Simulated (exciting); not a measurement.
## Core excitons at the B K edge of BN

Wanted: the near-edge spectrum and the bound core excitons at the B K edge of BN. The measurement to meet: angle-resolved EELS in TEM on hexagonal BN, quoted in Angular resolved electron energy loss spectroscopy in hexagonal boron nitride (arxiv:1701.05119, 2017), with 1s → π* at 192 eV and 1s → σ* at 199 eV.

Calculated with exciting sodium; X-ray absorption, core-level Bethe-Salpeter equation, exchange and statically screened direct term, Tamm-Dancoff, all-electron LAPW+lo PBE.

The database entry behind the starting cell differs from later determinations by our own check (about 0.3 % short, minor phase), so it need not match the best structure at ambient conditions.

**1. Set-up**

Symmetry: P6_3/mmc, No. 194, hexagonal system. Conventional cell: a = 2.498 Å, b = 2.498 Å, c = 6.636 Å, α = 90.00°, β = 90.00°, γ = 120.00°. Nearest to N lie 3 B at 1.44 Å. Nearest to B lie 3 N at 1.44 Å. Farther neighbours and most contacts between anions are not listed.

Structure file:

```cif
data_structure
_symmetry_space_group_name_H-M 'P6_3/mmc'
_symmetry_Int_Tables_number 194
_cell_length_a 2.4982
_cell_length_b 2.4982
_cell_length_c 6.6357
_cell_angle_alpha 90.000
_cell_angle_beta 90.000
_cell_angle_gamma 120.000
_cell_volume 35.87
loop_
_atom_site_label
_atom_site_type_symbol
_atom_site_symmetry_multiplicity
_atom_site_Wyckoff_symbol
_atom_site_fract_x
_atom_site_fract_y
_atom_site_fract_z
_atom_site_occupancy
N1 N 2 d 0.66667 0.33333 0.25000 1
B1 B 2 c 0.66667 0.33333 0.75000 1
```

Differences between curves are given as r.m.s. difference over r.m.s. height.

**2. The self-consistent potential**

The species files are the program's own, with muffin-tin radii set in the input.

Contents of input.xml:

```
<input>
  <title>BN</title>
  <structure speciespath="." autormt="false" epslat="1.0e-5">
    <crystal>
      <basevect>4.7209893927 0.0000000000 0.0000000000</basevect>
      <basevect>-2.3604946964 4.0884967452 0.0000000000</basevect>
      <basevect>0.0000000000 0.0000000000 12.5396556429</basevect>
    </crystal>
    <species speciesfile="N.xml" rmt="1.322">
      <atom coord="0.6666666667 0.3333333333 0.2500000000"/>
      <atom coord="0.3333333333 0.6666666667 0.7500000000"/>
    </species>
    <species speciesfile="B.xml" rmt="1.322">
      <atom coord="0.6666666667 0.3333333333 0.7500000000"/>
      <atom coord="0.3333333333 0.6666666667 0.2500000000"/>
    </species>
  </structure>
  <groundstate do="fromscratch" xctype="GGA_PBE" ngridk="8 8 2" rgkmax="7" gmaxvr="14" nempty="8" swidth="0.001" maxscl="100" epsengy="1e-5"/>
</input>
```

Run with:

```
$ OMP_NUM_THREADS=1 mpirun -n 4 exciting
```

The program printed:

```text
EXCITING SODIUM started
********************************************************************************
* Ground-state run starting from atomic densities                              *
********************************************************************************
+ Starting initialization                                                      +
 Lattice vectors (cartesian) :
      4.7209893927      0.0000000000      0.0000000000
     -2.3604946964      4.0884967452      0.0000000000
      0.0000000000      0.0000000000     12.5396556429
 Reciprocal lattice vectors (cartesian) :
      1.3309043475      0.7683979833     -0.0000000000
      0.0000000000      1.5367959665      0.0000000000
      0.0000000000     -0.0000000000      0.5010652195
 Unit cell volume                           :     242.0372953733
 Brillouin zone volume                      :       1.0248429403
 Species :    1 (N)
     parameters loaded from                 :    N.xml
     name                                   :    nitrogen
     nuclear charge                         :      -7.00000000
     electronic charge                      :       7.00000000
     atomic mass                            :   25532.72506000
     muffin-tin radius                      :       1.32200000
     # of radial points in muffin-tin       :     250
     atomic positions (lattice) :
       1 :   0.00000000  0.00000000  0.00000000
       2 :   0.66666667  0.33333333  0.50000000
 Species :    2 (B)
     parameters loaded from                 :    B.xml
     name                                   :    boron
     nuclear charge                         :      -5.00000000
     electronic charge                      :       5.00000000
     atomic mass                            :   19707.24741000
     muffin-tin radius                      :       1.32200000
     # of radial points in muffin-tin       :     250
     atomic positions (lattice) :
       1 :   0.00000000  0.00000000  0.50000000
       2 :   0.66666667  0.33333333  0.00000000
 Total number of atoms per unit cell        :       4
 Spin treatment                             :    spin-unpolarised
 Number of Bravais lattice symmetries       :      24
 Number of crystal symmetries               :      24
 k-point grid                               :       8    8    2
 Total number of k-points                   :      20
 k-point set is reduced with crystal symmetries
 R^MT_min * |G+k|_max (rgkmax)              :       7.00000000
 Species with R^MT_min                      :       1 (N)
 Maximum |G+k| for APW functions            :       5.29500756
 Maximum |G| for potential and density      :      14.00000000
 G-vector grid sizes                        :      24    24    60
 Total number of G-vectors                  :   11263
 Maximum angular momentum used for
     APW functions                          :       8
     computing H and O matrix elements      :       8
     potential and density                  :       8
     inner part of muffin-tin               :       2
 Total nuclear charge                       :     -24.00000000
 Total electronic charge                    :      24.00000000
 Total core charge                          :       8.00000000
 Total valence charge                       :      16.00000000
 Number of empty states                     :       8
 Total number of valence states             :      17
 Maximum Hamiltonian size                   :     636
 Maximum number of plane-waves              :     620
 Total number of local-orbitals             :      16
 Exchange-correlation type                  :      20
     Perdew-Burke-Ernzerhof, Phys. Rev. Lett. 77, 3865 (1996)
     Generalised gradient approximation (GGA)
 Smearing scheme                            :    Gaussian
 Smearing width                             :       0.00100000
 Using multisecant Broyden potential mixing
+ Ending initialization                                                        +
********************************************************************************
* Groundstate module started                                                   *
********************************************************************************
 Output level for this task is set to normal
+ Self-consistent loop started                                                 +
 Density and potential initialised from atomic data
+ SCF iteration number :    1                                                  +
 Total energy                               :      -165.57097267
 _______________________________________________________________
 Fermi energy                               :         0.15869983
 Kinetic energy                             :       155.52673376
 Coulomb energy                             :      -298.62056229
 Exchange energy                            :       -21.65809861
 Correlation energy                         :        -0.81904553
 DOS at Fermi energy (states/Ha/cell)       :         0.00000000
 Electron charges :
     core                                   :         8.00000000
     core leakage                           :         0.00369533
     valence                                :        16.00000000
     interstitial                           :         6.77880657
     charge in muffin-tin spheres :
                  atom     1     N          :         5.63527410
                  atom     2     N          :         5.63527410
                  atom     3     B          :         2.97532261
                  atom     4     B          :         2.97532261
     total charge in muffin-tins            :        17.22119343
     total charge                           :        24.00000000
 Estimated fundamental gap                  :         0.23229263
        valence-band maximum at   10      0.3750  0.2500  0.0000
     conduction-band minimum at    5      0.5000  0.0000  0.0000
[... further iterations ...]
| Convergence targets achieved. Performing final SCF iteration                 +
 Total energy                               :      -159.40294173
 _______________________________________________________________
 Fermi energy                               :         0.21985822
 Kinetic energy                             :       158.94014849
 Coulomb energy                             :      -296.31989202
 Exchange energy                            :       -21.19558827
 Correlation energy                         :        -0.82760994
 DOS at Fermi energy (states/Ha/cell)       :         0.00000000
 Electron charges :
     core                                   :         8.00000000
     core leakage                           :         0.00374681
     valence                                :        16.00000000
     interstitial                           :         7.44324274
     charge in muffin-tin spheres :
                  atom     1     N          :         5.21284742
                  atom     2     N          :         5.21284742
                  atom     3     B          :         3.06553121
                  atom     4     B          :         3.06553121
     total charge in muffin-tins            :        16.55675726
     total charge                           :        24.00000000
 Estimated fundamental gap                  :         0.15717801
        valence-band maximum at   10      0.3750  0.2500  0.0000
     conduction-band minimum at    5      0.5000  0.0000  0.0000
+ Self-consistent loop stopped                                                 +
 STATE.OUT is written
********************************************************************************
* Groundstate module stopped                                                   *
********************************************************************************
 Total time spent (seconds)                 :        41.01
| EXCITING SODIUM stopped                                                      =
```

Wall time 42 s (4 MPI ranks of Arm Neoverse V1, shared host).

The mesh shows a gap of 4.28 eV. Core levels (Dirac, from the valence top):

```csv
atom,level,energy (eV)
N,1s1/2,-374.5
B,1s1/2,-171.7
```

**3. A richer basis for the empty states**

Each species file gets more local orbitals, built from u and its energy derivative at 0.15 Ha and u at 0.9 Ha.

input.xml is that of step 2.

Contents of SPECIES.xml, added lines:

```
<lo l="L">  <!-- L = 0, 1, 2 -->
  <wf matchingOrder="0" trialEnergy="0.1500" searchE="false"/>
  <wf matchingOrder="1" trialEnergy="0.1500" searchE="false"/>
  <wf matchingOrder="0" trialEnergy="0.9000" searchE="false"/>
</lo>
```

Run with:

```
$ OMP_NUM_THREADS=1 mpirun -n 4 exciting
```

The program printed:

```text
EXCITING SODIUM started
********************************************************************************
* Ground-state run starting from atomic densities                              *
********************************************************************************
+ Starting initialization                                                      +
[... lattice and species ...]
 Spin treatment                             :    spin-unpolarised
 Number of Bravais lattice symmetries       :      24
[...]
valence-band maximum at   10      0.3750  0.2500  0.0000
     conduction-band minimum at    5      0.5000  0.0000  0.0000
+ Self-consistent loop stopped                                                 +
 STATE.OUT is written
********************************************************************************
* Groundstate module stopped                                                   *
********************************************************************************
 Total time spent (seconds)                 :        45.04
| EXCITING SODIUM stopped                                                      =
[key lines of the parts left out:]
Total energy                               :      -159.40339785
Fermi energy                               :         0.22016658
```

Run time: 46 s. Hardware: 4 MPI ranks.

Against the first ground state the total energy moves by -3 meV an atom and the gap by 0.00 eV.

[end of part 1 of 3]

[Banner, clock and machine lines of the logs are left out without a mark of their own.]

[Logs are printed without paths, hosts, clocks, repeated set-up lines and the standing remarks that a program may print on its own settings, such as how far it seeks lower states.]

[Hosts, paths, dates, database ids (printed as entryN), source tags and the programs' standing remarks are cut or masked in the printed files.]
